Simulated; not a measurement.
# The substitutional impurity K_Al in Al2O3 (R-3c) at charge +1

How does the lattice of Al2O3 (R-3c) respond to K_Al at charge +1, and which states lie at the filling edge? The model is a cell of 80 host atoms with 1 Al taken out and 1 K put in.

Main program and level: unnamed code; plane-wave PAW DFT, PBEsol; relaxation and single points of a defect supercell at fixed charge in a uniform background.

## Step 1: The structure

The cell holds 80 atoms: 31 Al, 1 K and 48 O. Its edges and angles: a = 10.278 Å, b = 10.278 Å, c = 10.278 Å, α = 55.3°, β = 55.3°, γ = 55.3°. It derives from Al2O3 (space group R-3c). Nearest the centre at fractional (0.426, 0.426, 0.426): K2 at 0.00 Å, O49 at 1.86 Å, O20 at 1.86 Å, O26 at 1.86 Å, O47 at 1.97 Å, O25 at 1.97 Å, O18 at 1.97 Å, Al1 at 2.66 Å. The cell carries charge +1.

As a file:

```xyz
80
Lattice="4.7733 2.7559 8.6752 -4.7733 2.7559 8.6752 0.0000 -5.5117 8.6752" Properties=species:S:1:pos:R:3 pbc="T T T"
Al    0.0000    0.0000    8.4317
K     0.0000    0.0000   11.0876
Al    0.0000    0.0000    1.9253
Al    0.0000    0.0000    4.5811
O     0.9268   -1.3779    5.4220
O     1.6567    0.1137    7.5908
O    -1.6567   -0.1137    5.4220
O     0.7299    1.4916    5.4220
O    -0.7299   -1.4916    7.5908
O    -0.9268    1.3779    7.5908
Al    0.0000   -2.7559   12.7694
Al    0.0000   -2.7559   15.4252
Al    0.0000   -2.7559    6.2629
Al    0.0000   -2.7559    8.9188
O     0.9268   -4.1338    9.7597
O     1.6567   -2.6422   11.9285
O    -1.6567   -2.8696    9.7597
O     0.7299   -1.2642    9.7597
O    -0.7299   -4.2475   11.9285
O    -0.9268   -1.3779   11.9285
Al   -2.3867    1.3779   12.7694
Al   -2.3867    1.3779   15.4252
Al   -2.3867    1.3779    6.2629
Al   -2.3867    1.3779    8.9188
O    -1.4598    0.0000    9.7597
O    -0.7299    1.4916   11.9285
O    -4.0434    1.2642    9.7597
O    -1.6567    2.8696    9.7597
O    -3.1166   -0.1137   11.9285
O    -3.3135    2.7559   11.9285
Al   -2.3867   -1.3779   17.1070
Al   -2.3867   -1.3779   19.7628
Al   -2.3867   -1.3779   10.6005
Al   -2.3867   -1.3779   13.2564
O    -1.4598   -2.7559   14.0973
O    -0.7299   -1.2642   16.2661
O    -4.0434   -1.4916   14.0973
O    -1.6567    0.1137   14.0973
O    -3.1166   -2.8696   16.2661
O    -3.3135    0.0000   16.2661
Al    2.3867    1.3779   12.7694
Al    2.3867    1.3779   15.4252
Al    2.3867    1.3779    6.2629
Al    2.3867    1.3779    8.9188
O     3.3135    0.0000    9.7597
O     4.0434    1.4916   11.9285
O     0.7299    1.2642    9.7597
O     3.1166    2.8696    9.7597
O     1.6567   -0.1137   11.9285
O     1.4598    2.7559   11.9285
Al    2.3867   -1.3779   17.1070
Al    2.3867   -1.3779   19.7628
Al    2.3867   -1.3779   10.6005
Al    2.3867   -1.3779   13.2564
O     3.3135   -2.7559   14.0973
O     4.0434   -1.2642   16.2661
O     0.7299   -1.4916   14.0973
O     3.1166    0.1137   14.0973
O     1.6567   -2.8696   16.2661
O     1.4598    0.0000   16.2661
Al    0.0000    2.7559   17.1070
Al    0.0000    2.7559   19.7628
Al    0.0000    2.7559   10.6005
Al    0.0000    2.7559   13.2564
O     0.9268    1.3779   14.0973
O     1.6567    2.8696   16.2661
O    -1.6567    2.6422   14.0973
O     0.7299    4.2475   14.0973
O    -0.7299    1.2642   16.2661
O    -0.9268    4.1338   16.2661
Al    0.0000    0.0000   21.4446
Al    0.0000    0.0000   24.1004
Al    0.0000    0.0000   14.9382
Al    0.0000    0.0000   17.5940
O     0.9268   -1.3779   18.4349
O     1.6567    0.1137   20.6037
O    -1.6567   -0.1137   18.4349
O     0.7299    1.4916   18.4349
O    -0.7299   -1.4916   20.6037
O    -0.9268    1.3779   20.6037
```

Known beforehand: the electronic dielectric constant, (3.29, 3.29, 3.26), and the static one, (9.66, 9.66, 11.75), from a response run on this crystal (DFPT, PBEsol) at that run's own cell.

The cell's shortest repeat is 9.5 Å.

The run is spin-polarised, with the moment locked to 1 μB.

## Step 2: Geometry, PBEsol

Each atom starts 0.05 Å or so off its site in a random direction: a symmetric start keeps its symmetry, and would miss off-centre moves and Jahn–Teller distortions. Forces are taken at one point at (¼, ¼, ¼). The cell holds 1 electron fewer than the neutral one, with a uniform background that keeps it neutral on the whole. The electron count is odd, so at least one spin is unpaired; this run locks the moment at 1 μB.

Contents of qp1_M1.relax/input.yaml:

```yaml
crystal:
  lattice:
    - [2.38665266, 1.37793456, 4.33762254]
    - [-2.38665266, 1.37793456, 4.33762254]
    - [0.0, -2.75586912, 4.33762254]
  atoms:
    - { symbol: Al, position: [0.6479532, 0.6479532, 0.6479532] }
    - { symbol: Al, position: [0.8520468, 0.8520468, 0.8520468] }
    - { symbol: Al, position: [0.1479532, 0.1479532, 0.1479532] }
    - { symbol: Al, position: [0.3520468, 0.3520468, 0.3520468] }
    - { symbol: O, position: [0.44416831, 0.05583169, 0.75] }
    - { symbol: O, position: [0.94416831, 0.25, 0.55583169] }
    - { symbol: O, position: [0.05583169, 0.75, 0.44416831] }
    - { symbol: O, position: [0.75, 0.44416831, 0.05583169] }
    - { symbol: O, position: [0.25, 0.55583169, 0.94416831] }
    - { symbol: O, position: [0.55583169, 0.94416831, 0.25] }
  supercell: [2, 2, 2]
  defects: [{ substitution: { at: 1, symbol: K } }]
total_charge: 1
basis:
  ecutwfc: 420
  xc_grid: 2
hamiltonian:
  xc: pbesol
  pseudopotentials: { kind: paw, paw: { folder: soft_1 }, xc_functional: pbe }
kpoints:
  mp_grid: { grid: [1, 1, 1], shift: [0.25, 0.25, 0.25] }
magnetization:
  spin_polarized: true
  initial_magnetization: 1
  spin_locking: { lock_magnetization: hard }
scf:
  occupations: { method: fixed }
  max_iter: 60
output:
  forces: true
  charged_corrections: { epsilon: [3.29, 3.29, 3.26], static_epsilon: [9.66, 9.66, 11.75] }
relax:
  f_tol: 0.02
  max_steps: 80
  random_displacement: { amplitude: 0.05, seed: 8387 }
checkpoint:
  write: "../qp1_M1.relax.run"
  compress: false
  write_wavefunctions: true
  write_every: 100000
```

Launch:

```bash
dft run input.yaml --threads 4 --pin off --max-ram 7536MiB --backend cpu --events-out ev --progress --plain --runs-dir out
```

Numbers of over 12 decimals in the logs are rounded to 6 here.

The log of the run:

```text
[... repeated set-up lines and file paths are left out, and long positions are rounded to six places ...]
Engine: dft, aarch64-unknown-linux-gnu
Pseudopotentials: kind: paw
Pseudopotential: Al, paw, valence charge 3, recommended cutoff 420 eV (normal), soft_1/Al.paw
Pseudopotential: K, paw, valence charge 9, recommended cutoff 420 eV (normal), soft_1/K.paw
Pseudopotential: O, paw, valence charge 6, recommended cutoff 420 eV (normal), soft_1/O.paw
Functional definition: PBEsol
  exchange = pbesol_x
  correlation = pbesol_c
Crystal: 80 atoms, lattice volume = 684.717 Å³
Basis set: ecut = 420 eV, 13355 PW (Γ), exchange–correlation on 144×144×144 points (8 copies of the dense FFT grid, shifted against one another)
Bands: 275, of which v1, the nominal top of the filled ones, is band 195 counted from 1 (194 counted from 0)
Symmetry: 1 space group operations
k-points: 1
Non-local potential: Al, projectors of the file, l = 0: 2, l = 1: 2, l = 2: 1
Non-local potential: K, projectors of the file, l = 0: 3, l = 1: 2, l = 2: 2
Non-local potential: O, projectors of the file, l = 0: 2, l = 1: 2, l = 2: 1
PAW form: soft (Blöchl's): semilocal exchange-correlation on the pseudo side does not see the compensation charge
PAW frozen core: Al, regenerated for the run's functional, and the local potential with it (the file was generated under x = pbe(κ = 0.804, μ = 0.219515), c = pbe(β = 0.066725))
PAW frozen core: K, regenerated for the run's functional, and the local potential with it (the file was generated under x = pbe(κ = 0.804, μ = 0.219515), c = pbe(β = 0.066725))
PAW frozen core: O, regenerated for the run's functional, and the local potential with it (the file was generated under x = pbe(κ = 0.804, μ = 0.219515), c = pbe(β = 0.066725))
PAW one-centre angular grid: Al, 110 points (default); XC on 64 Gauss nodes
PAW one-centre angular grid: K, 110 points (default); XC on 64 Gauss nodes
PAW one-centre angular grid: O, 110 points (default); XC on 64 Gauss nodes
Initial density: superposition of atomic densities (chi_scale 0.1, normalization cell, long waves kept (reshape's long-wave potential 0.20 eV rms))
Starting moments: Σ|m| = 1 μB on 80 of 80 sites
Initial wavefunctions: pseudopotential atomic-orbital guess
Functional: x = pbesol(κ = 0.804, μ = 0.123457), c = pbesol(β = 0.046)
SCF iter   1: F=—  HF=-44845.520067 eV  |F-HF|=—  |Δ(HF+E_count)|=         —  Δρ=6.24e-2 (↑6.24e-2 ↓6.20e-2)  dr2=1.29e2  dr2_m=6.97e-2  M=1.000 μB ∫|m|=1.007 μB  β_m=0.30  ethr=3.10e-3  ⟨swp⟩=5.0  Hψ=1694  notcnv=0  defer=156
preconditioner: auto → Resta (q_TF=auto, 2.483 Å⁻¹)  ε∞=3.4  [insulator: Δε(μ)=0.057 eV  Ē_g=18.169 eV  n_scr=174 (ndim 8)  ℏωp=27.9 eV  f_vac=0.000  ε∞_Penn≈3.4]
spin=Collinear: Resta preconditioning applied to the charge; magnetization (m = ρ↑ − ρ↓) channel mixes plain (no charge-response kernel on spin).
SCF iter   2: F=—  HF=-44820.328642 eV  |F-HF|=—  |Δ(HF+E_count)|=    2.52e1  Δρ=3.33e-2 (↑3.20e-2 ↓3.33e-2)  dr2=3.02e1  dr2_m=1.47e-1  M=1.000 μB ∫|m|=1.041 μB  β_m=0.40  ethr=3.10e-3  ⟨swp⟩=3.0  Hψ=965  notcnv=0  defer=157
SCF iter   3: F=—  HF=-44814.376199 eV  |F-HF|=—  |Δ(HF+E_count)|=    5.95e0  Δρ=2.78e-2 (↑2.46e-2 ↓2.78e-2)  dr2=1.78e1  dr2_m=2.02e-1  M=1.000 μB ∫|m|=1.072 μB  β_m=0.37  ethr=3.10e-3  ⟨swp⟩=3.0  Hψ=793  notcnv=0  defer=157
SCF iter   4: F=—  HF=-44812.991254 eV  |F-HF|=—  |Δ(HF+E_count)|=    1.38e0  Δρ=2.07e-2 (↑1.90e-2 ↓2.07e-2)  dr2=8.14e0  dr2_m=2.95e-1  M=1.000 μB ∫|m|=1.091 μB  β_m=0.36  ethr=3.10e-3  ⟨swp⟩=2.0  Hψ=575  notcnv=0  defer=155
SCF iter   5: F=—  HF=-44812.286220 eV  |F-HF|=—  |Δ(HF+E_count)|=   7.05e-1  Δρ=1.56e-2 (↑1.51e-2 ↓1.56e-2)  dr2=4.74e0  dr2_m=2.44e-1  M=1.000 μB ∫|m|=1.097 μB  β_m=0.33  ethr=2.09e-3  ⟨swp⟩=2.0  Hψ=405  notcnv=0  defer=157
SCF iter   6: F=—  HF=-44812.266185 eV  |F-HF|=—  |Δ(HF+E_count)|=   2.00e-2  Δρ=1.56e-2 (↑1.20e-2 ↓1.56e-2)  dr2=4.61e0  dr2_m=1.81e-1  M=1.000 μB ∫|m|=1.097 μB  β_m=0.28  ethr=1.22e-3  ⟨swp⟩=2.0  Hψ=572  notcnv=0  defer=156
SCF iter   7: F=—  HF=-44812.030230 eV  |F-HF|=—  |Δ(HF+E_count)|=   2.36e-1  Δρ=7.88e-3 (↑7.88e-3 ↓6.12e-3)  dr2=6.83e-1  dr2_m=1.34e-1  M=1.000 μB ∫|m|=1.482 μB  β_m=0.40  ethr=1.18e-3  ⟨swp⟩=2.0  Hψ=400  notcnv=0  defer=153
SCF iter   8: F=—  HF=-44812.107504 eV  |F-HF|=—  |Δ(HF+E_count)|=   7.73e-2  Δρ=7.95e-3 (↑5.25e-3 ↓7.95e-3)  dr2=8.54e-2  dr2_m=2.63e-1  M=1.000 μB ∫|m|=2.342 μB  β_m=0.70  ethr=1.76e-4  ⟨swp⟩=2.0  Hψ=598  notcnv=0  defer=157
SCF iter   9: F=—  HF=-44812.250423 eV  |F-HF|=—  |Δ(HF+E_count)|=   1.43e-1  Δρ=4.75e-3 (↑4.03e-3 ↓4.75e-3)  dr2=3.72e-2  dr2_m=1.11e-1  M=1.000 μB ∫|m|=2.686 μB  β_m=0.85  ethr=2.20e-5  ⟨swp⟩=3.0  Hψ=961  notcnv=0  defer=157
SCF iter  10: F=—  HF=-44812.337449 eV  |F-HF|=—  |Δ(HF+E_count)|=   8.70e-2  Δρ=3.81e-3 (↑2.30e-3 ↓3.81e-3)  dr2=1.78e-1  dr2_m=1.19e-2  M=1.000 μB ∫|m|=2.847 μB  β_m=0.63  ethr=9.55e-6  ⟨swp⟩=3.5  Hψ=1086  notcnv=0  defer=157
SCF iter  11: F=—  HF=-44812.308530 eV  |F-HF|=—  |Δ(HF+E_count)|=   2.89e-2  Δρ=1.61e-3 (↑9.04e-4 ↓1.61e-3)  dr2=1.90e-2  dr2_m=3.94e-3  M=1.000 μB ∫|m|=2.864 μB  β_m=0.56  ethr=9.55e-6  ⟨swp⟩=3.0  Hψ=797  notcnv=0  defer=157
SCF iter  12: F=—  HF=-44812.306588 eV  |F-HF|=—  |Δ(HF+E_count)|=   1.94e-3  Δρ=1.00e-3 (↑4.07e-4 ↓1.00e-3)  dr2=6.65e-3  dr2_m=1.38e-3  M=1.000 μB ∫|m|=2.859 μB  β_m=0.77  ethr=4.89e-6  ⟨swp⟩=2.0  Hψ=790  notcnv=0  defer=157
SCF iter  13: F=—  HF=-44812.305982 eV  |F-HF|=—  |Δ(HF+E_count)|=   6.06e-4  Δρ=3.38e-4 (↑2.35e-4 ↓3.38e-4)  dr2=1.18e-3  dr2_m=1.74e-4  M=1.000 μB ∫|m|=2.854 μB  β_m=0.65  ethr=1.71e-6  ⟨swp⟩=2.0  Hψ=943  notcnv=0  defer=157
SCF iter  14: F=—  HF=-44812.305803 eV  |F-HF|=—  |Δ(HF+E_count)|=   1.79e-4  Δρ=1.65e-4 (↑1.13e-4 ↓1.65e-4)  dr2=1.43e-4  dr2_m=9.53e-5  M=1.000 μB ∫|m|=2.856 μB  β_m=0.80  ethr=3.04e-7  ⟨swp⟩=2.0  Hψ=788  notcnv=0  defer=157
SCF iter  15: F=—  HF=-44812.305826 eV  |F-HF|=—  |Δ(HF+E_count)|=   2.33e-5  Δρ=9.61e-5 (↑6.25e-5 ↓9.61e-5)  dr2=1.01e-4  dr2_m=1.89e-5  M=1.000 μB ∫|m|=2.861 μB  β_m=0.73  ethr=3.68e-8  ⟨swp⟩=2.0  Hψ=787  notcnv=0  defer=157
SCF iter  16: F=—  HF=-44812.305824 eV  |F-HF|=—  |Δ(HF+E_count)|=   2.21e-6  Δρ=6.25e-5 (↑4.23e-5 ↓6.25e-5)  dr2=5.35e-5  dr2_m=5.97e-6  M=1.000 μB ∫|m|=2.860 μB  β_m=0.58  ethr=2.61e-8  ⟨swp⟩=2.0  Hψ=783  notcnv=0  defer=157
SCF iter  17: F=—  HF=-44812.305818 eV  |F-HF|=—  |Δ(HF+E_count)|=   6.27e-6  Δρ=1.52e-5 (↑9.99e-6 ↓1.52e-5)  dr2=2.19e-6  dr2_m=4.50e-7  M=1.000 μB ∫|m|=2.860 μB  β_m=0.56  ethr=2.57e-9  ⟨swp⟩=2.0  Hψ=1555  notcnv=0
[...]
[... the SCF cycles and remarks between the steps are left out from here to the last step ...]
relax step   2: F+E_penalty+E_count = -44816.75523283 eV  Δ(F+E_penalty+E_count) = -4.449e0 eV  max|allowed force component| = 2.887e0 eV/Å  Δτ_max = 0.1442 Å  (8 SCF iters, dr2 threshold 1.00e-4 eV, accepted)
relax step   3: F+E_penalty+E_count = -44819.01199236 eV  Δ(F+E_penalty+E_count) = -2.257e0 eV  max|allowed force component| = 1.901e0 eV/Å  Δτ_max = 0.2000 Å  (9 SCF iters, dr2 threshold 1.00e-4 eV, accepted)
relax step   4: F+E_penalty+E_count = -44819.33684648 eV  Δ(F+E_penalty+E_count) = -3.249e-1 eV  max|allowed force component| = 4.277e-1 eV/Å  Δτ_max = 0.2000 Å  (10 SCF iters, dr2 threshold 1.00e-4 eV, accepted)
relax step   5: F+E_penalty+E_count = -44819.41480463 eV  Δ(F+E_penalty+E_count) = -7.796e-2 eV  max|allowed force component| = 1.373e-1 eV/Å  Δτ_max = 0.0828 Å  (12 SCF iters, dr2 threshold 1.14e-5 eV, accepted)
relax step   6: F+E_penalty+E_count = -44819.33370549 eV  Δ(F+E_penalty+E_count) = +8.110e-2 eV  max|allowed force component| = 5.435e-1 eV/Å  Δτ_max = 0.1046 Å  (13 SCF iters, dr2 threshold 1.18e-6 eV, rejected (line search))
relax step   7: F+E_penalty+E_count = -44819.42805098 eV  Δ(F+E_penalty+E_count) = -1.325e-2 eV  max|allowed force component| = 7.201e-2 eV/Å  Δτ_max = 0.0255 Å  (16 SCF iters, accepted)
relax step   8: F+E_penalty+E_count = -44819.43054751 eV  Δ(F+E_penalty+E_count) = -2.497e-3 eV  max|allowed force component| = 4.409e-2 eV/Å  Δτ_max = 0.0062 Å  (10 SCF iters, dr2 threshold 5.34e-7 eV, accepted)
relax step   9: F+E_penalty+E_count = -44819.43142701 eV  Δ(F+E_penalty+E_count) = -8.795e-4 eV  max|allowed force component| = 1.247e-2 eV/Å  Δτ_max = 0.0059 Å  (10 SCF iters, dr2 threshold 5.35e-7 eV, accepted)
iter 1 solved again at ethr=6.06e-12 eV; its pass at ethr=3.10e-3 eV (dr2=2.36e-8 eV) is discarded
SCF iter   1: F=—  HF=-44819.431427 eV  |F-HF|=—  |Δ(HF+E_count)|=         —  Δρ=2.00e-6 (↑2.00e-6 ↓1.50e-6)  dr2=2.37e-8  dr2_m=1.40e-8  M=1.000 μB ∫|m|=2.597 μB  β_m=0.30  ethr=6.06e-12  ⟨swp⟩=1.0  Hψ=1250  notcnv=0  defer=153
iter 2 did not close the SCF: its close was put off for a magnetic moment that had not settled (scf_convergence_deferred on its scf_iter line)
SCF iter   2: F=-44819.431427 eV  HF=-44819.431427 eV  |F-HF|=4.45e-9  |Δ(HF+E_count)|=   1.62e-9  Δρ=1.51e-6 (↑8.96e-7 ↓1.51e-6)  dr2=1.09e-8  dr2_m=6.73e-9  M=1.000 μB ∫|m|=2.597 μB  β_m=0.36  ethr=6.06e-12  ⟨swp⟩=2.5  Hψ=949  notcnv=0
iter 3 did not close the SCF: its close was put off for a magnetic moment that had not settled (scf_convergence_deferred on its scf_iter line)
SCF iter   3: F=-44819.431427 eV  HF=-44819.431427 eV  |F-HF|=1.44e-8  |Δ(HF+E_count)|=   2.39e-9  Δρ=1.62e-6 (↑1.62e-6 ↓9.52e-7)  dr2=2.08e-8  dr2_m=7.63e-9  M=1.000 μB ∫|m|=2.597 μB  β_m=0.42  ethr=2.81e-12  ⟨swp⟩=1.0  Hψ=1338  notcnv=0
SCF iter   4: F=-44819.431427 eV  HF=-44819.431427 eV  |F-HF|=1.27e-9  |Δ(HF+E_count)|=   1.98e-9  Δρ=5.44e-7 (↑2.70e-7 ↓5.44e-7)  dr2=1.82e-9  dr2_m=7.74e-10  M=1.000 μB ∫|m|=2.597 μB  ethr=2.81e-12  ⟨swp⟩=1.0  Hψ=1340  notcnv=0
SCF 10 converged in 4 iterations: F = -44819.431427 eV  dr2 = 1.82e-9
relax step  10: F+E_penalty+E_count = -44819.43142703 eV  Δ(F+E_penalty+E_count) = -1.543e-8 eV  max|allowed force component| = 1.252e-2 eV/Å  Δτ_max = 0.0000 Å  (4 SCF iters, accepted)
NSCF: frozen V_eff on 1 k-points
the band table was solved once a step of the walk had ended and its energy, with any forces and stress, was formed, with the checks that follow a solve (2792 applications of the Hamiltonian). They found nothing against the state; [...]
SCF converged after 4 iterations
Magnetization: 1.0000 μB (195.0000 up, 194.0000 down)
Absolute magnetization: 2.6036 μB (∫|ρ↑−ρ↓|, with the PAW one-centre terms)
Spin contamination: 0.6725 ħ² per cell (⟨S²⟩ above its minimum at these occupations)
Per-site moments (μB) at R_I (Å): [(-0.000390634, 0.782908), (0.031172, 0.892100), (-3.329126534021787e-5, 0.765925), [... 77 left out ...]
Free energy (F): -44819.431427 eV
Harris-Foulkes:  -44819.431427 eV  (|F-HF|=1.27e-9)
Internal energy: -44819.431427 eV  (E = F + TS)
E sigma→0 (E₀):  -44819.431427 eV
Fermi energy:    7.734535 (↑ 7.706614, ↓ 7.734535) eV
--- Per-component energies (eV) ---
  E_band       = 415.287866
  E_kinetic    = 9317.890121
  E_local      = -15960.620529  (includes V_loc(G=0)·N_el)
  E_nonlocal   = 2836.441929
  E_hartree    = 6005.361934
  E_xc         = -4768.090435
  E_vxc        = -5538.330015  (∫ρ·V_xc dr)
  E_paw        = -22483.507694  (= ΣΔE_a)
  E_vpaw       = -2250.855456  (= ΣTr[D̂ρ^β])
  E_aug_tail   = 0.037858  (compensation charges beyond the density's cutoff)
  E_ewald      = -19769.339627
  E_core_change = 2.395016  (= ΣΔE_core)
  E_smearing   = -0.000000  (= −TS)
  E_closure    = 0.000000  (closes the sum)
  E_deformation_potential = 18.776233  (in the stress; not in F)
  Σ components = -44819.431427   (vs F -44819.431427, Δ=0.00e0)
--- Forces (eV/Å), atoms counted from 1 ---
  atom   1  Al    -0.00267639    -0.00839429     0.00312023
  atom   2  K     -0.00071702     0.00352629     0.00530673
  [... 15 atoms left out ...]
  atom  18  O     -0.00708827     0.00163335    -0.00008978
  [... 1 atom left out ...]
  atom  20  O     -0.00184245    -0.00131263    -0.01029654
  [... 4 atoms left out ...]
  atom  25  O      0.00283318     0.00662203    -0.00297004
  atom  26  O     -0.00009043     0.00821892    -0.00474268
  [... 20 atoms left out ...]
  atom  47  O      0.00093270    -0.00792273    -0.00171958
  [... 1 atom left out ...]
  atom  49  O      0.00501885    -0.00894900    -0.00515626
  [... 3 atoms left out ...]
  atom  53  Al    -0.00354908     0.00543291    -0.01251677
  [... 9 atoms left out ...]
  atom  63  Al    -0.00888589     0.00076750    -0.00419516
  [... 17 atoms left out ...]
  max |Σ_I F_I| component: 3.72e-5 eV/Å
--- Charged-cell corrections in eV (Makov–Payne, q = +1.000 e, ε = [9.660, 9.660, 11.750]) ---
  F (periodic)     = -44819.431427  (uncorrected; the corrections below are reported, never added to it)
  E_corr1          = +0.228800  (monopole, q²α_M/2ε̄L, of the cell on which ε is isotropic)
  F Makov-Payne    = -44819.202627  (F + E_corr1; no measured alignment; for a localised charge, not one spread in a band: unchecked)
  no potential alignment in this run, which stands beside a crystal: run the host's input off dft write-host-input, and read the two finished runs by dft place-levels (neither reads a slab, a wire or a sheet, whose cell leaves a vacuum)
--- Band table (eV) ---
  k-point 0 ↑: bands = ["-18.7844", "-11.5795", "-11.0581", "-11.0319", [... 267 left out ...] "20.5376", "20.5983", "20.6862", "20.7015"]
  k-point 0 ↓: bands = ["-18.7401", "-11.5520", "-11.0720", "-10.9199", [... 267 left out ...] "20.5471", "20.6046", "20.7024", "20.7110"]
--- Relaxed structure (10 steps of the walk, 9 accepted, 0 SCFs on fresh bases) ---
  F+E_penalty+E_count = -44819.43142703 eV   max|allowed force component| = 1.252e-2 eV/Å
  atoms:
    - { symbol: Al, position: [0.328987, 0.327887, 0.327816] }
    - { symbol: K, position: [0.441748, 0.442964, 0.446528] }
    [... 15 atoms left out ...]
    - { symbol: O, position: [0.377359, 0.205470, 0.530860] }
    [... 1 atom left out ...]
    - { symbol: O, position: [0.226451, 0.479165, 0.674251] }
    [... 4 atoms left out ...]
    - { symbol: O, position: [0.206827, 0.531367, 0.376338] }
    - { symbol: O, position: [0.478651, 0.671642, 0.229307] }
    [... 20 atoms left out ...]
    - { symbol: O, position: [0.531408, 0.376440, 0.206783] }
    [... 1 atom left out ...]
    - { symbol: O, position: [0.673398, 0.228423, 0.477612] }
    [... 3 atoms left out ...]
    - { symbol: Al, position: [0.572925, 0.068910, 0.573150] }
    [... 9 atoms left out ...]
    - { symbol: Al, position: [0.573835, 0.572285, 0.069705] }
    [... 17 atoms left out ...]
```

Wall time 4.3 min (4 threads of Arm Neoverse V1, shared host); peak memory 2.3 GiB.

Relaxation path:

| step | energy less that of the first step (eV) | largest force component (eV/Å) |
| --- | --- | --- |
| 1 | 0.0000 | 5.3551 |
| 2 | -4.4494 | 2.8872 |
| 3 | -6.7062 | 1.9006 |
| 4 | -7.0310 | 0.4277 |
| 5 | -7.1090 | 0.1373 |
| 6 | -7.0279 | 0.5435 |
| 7 | -7.1222 | 0.0720 |
| 8 | -7.1247 | 0.0441 |
| 9 | -7.1256 | 0.0125 |
| 10 | -7.1256 | 0.0125 |

Relaxation step 6 was tried and not accepted.

The atoms that moved most (Å, from the sites as typed, ahead of the random displacement, the mean shift of all atoms taken out):

| atom | dx | dy | dz | length |
| --- | --- | --- | --- | --- |
| O20 | -0.280 | -0.395 | 0.037 | 0.486 |
| O49 | 0.466 | -0.035 | 0.033 | 0.469 |
| O26 | -0.192 | 0.413 | 0.034 | 0.457 |
| K2 | -0.007 | -0.024 | 0.456 | 0.456 |
| O18 | 0.090 | -0.057 | -0.104 | 0.148 |
| O25 | -0.090 | -0.041 | -0.096 | 0.138 |
| O47 | 0.009 | 0.097 | -0.095 | 0.136 |
| O76 | -0.079 | -0.046 | -0.068 | 0.114 |

The largest force component ends at 0.0125 eV/Å, within the tolerance of 0.02 eV/Å. The energy fell by 7.13 eV, counted from the randomly displaced start.

Neighbours of K2 at the end:

| atom | distance (Å) |
| --- | --- |
| O20 | 2.163 |
| O49 | 2.174 |
| O26 | 2.176 |
| O25 | 2.432 |
| O18 | 2.434 |
| O47 | 2.451 |
| Al33 | 2.944 |
| O57 | 2.946 |
| Al53 | 2.950 |
| O38 | 2.957 |
| Al63 | 2.971 |
| O65 | 2.976 |

(Continued in part 2 of 2.)

[Logs are printed without paths, hosts, clocks, repeated set-up lines and the standing remarks that a program may print on its own settings, such as how far it seeks lower states.]

[Hosts, paths, dates, database ids (printed as entryN), source tags and the programs' standing remarks are cut or masked in the printed files.]

[A defect's name tells the site on which it was built; relaxed atoms can leave that site.]

[For some hosts the program warned that the k-mesh of the response run may be too coarse for force constants and the static dielectric constant; such warnings are not shown here.]
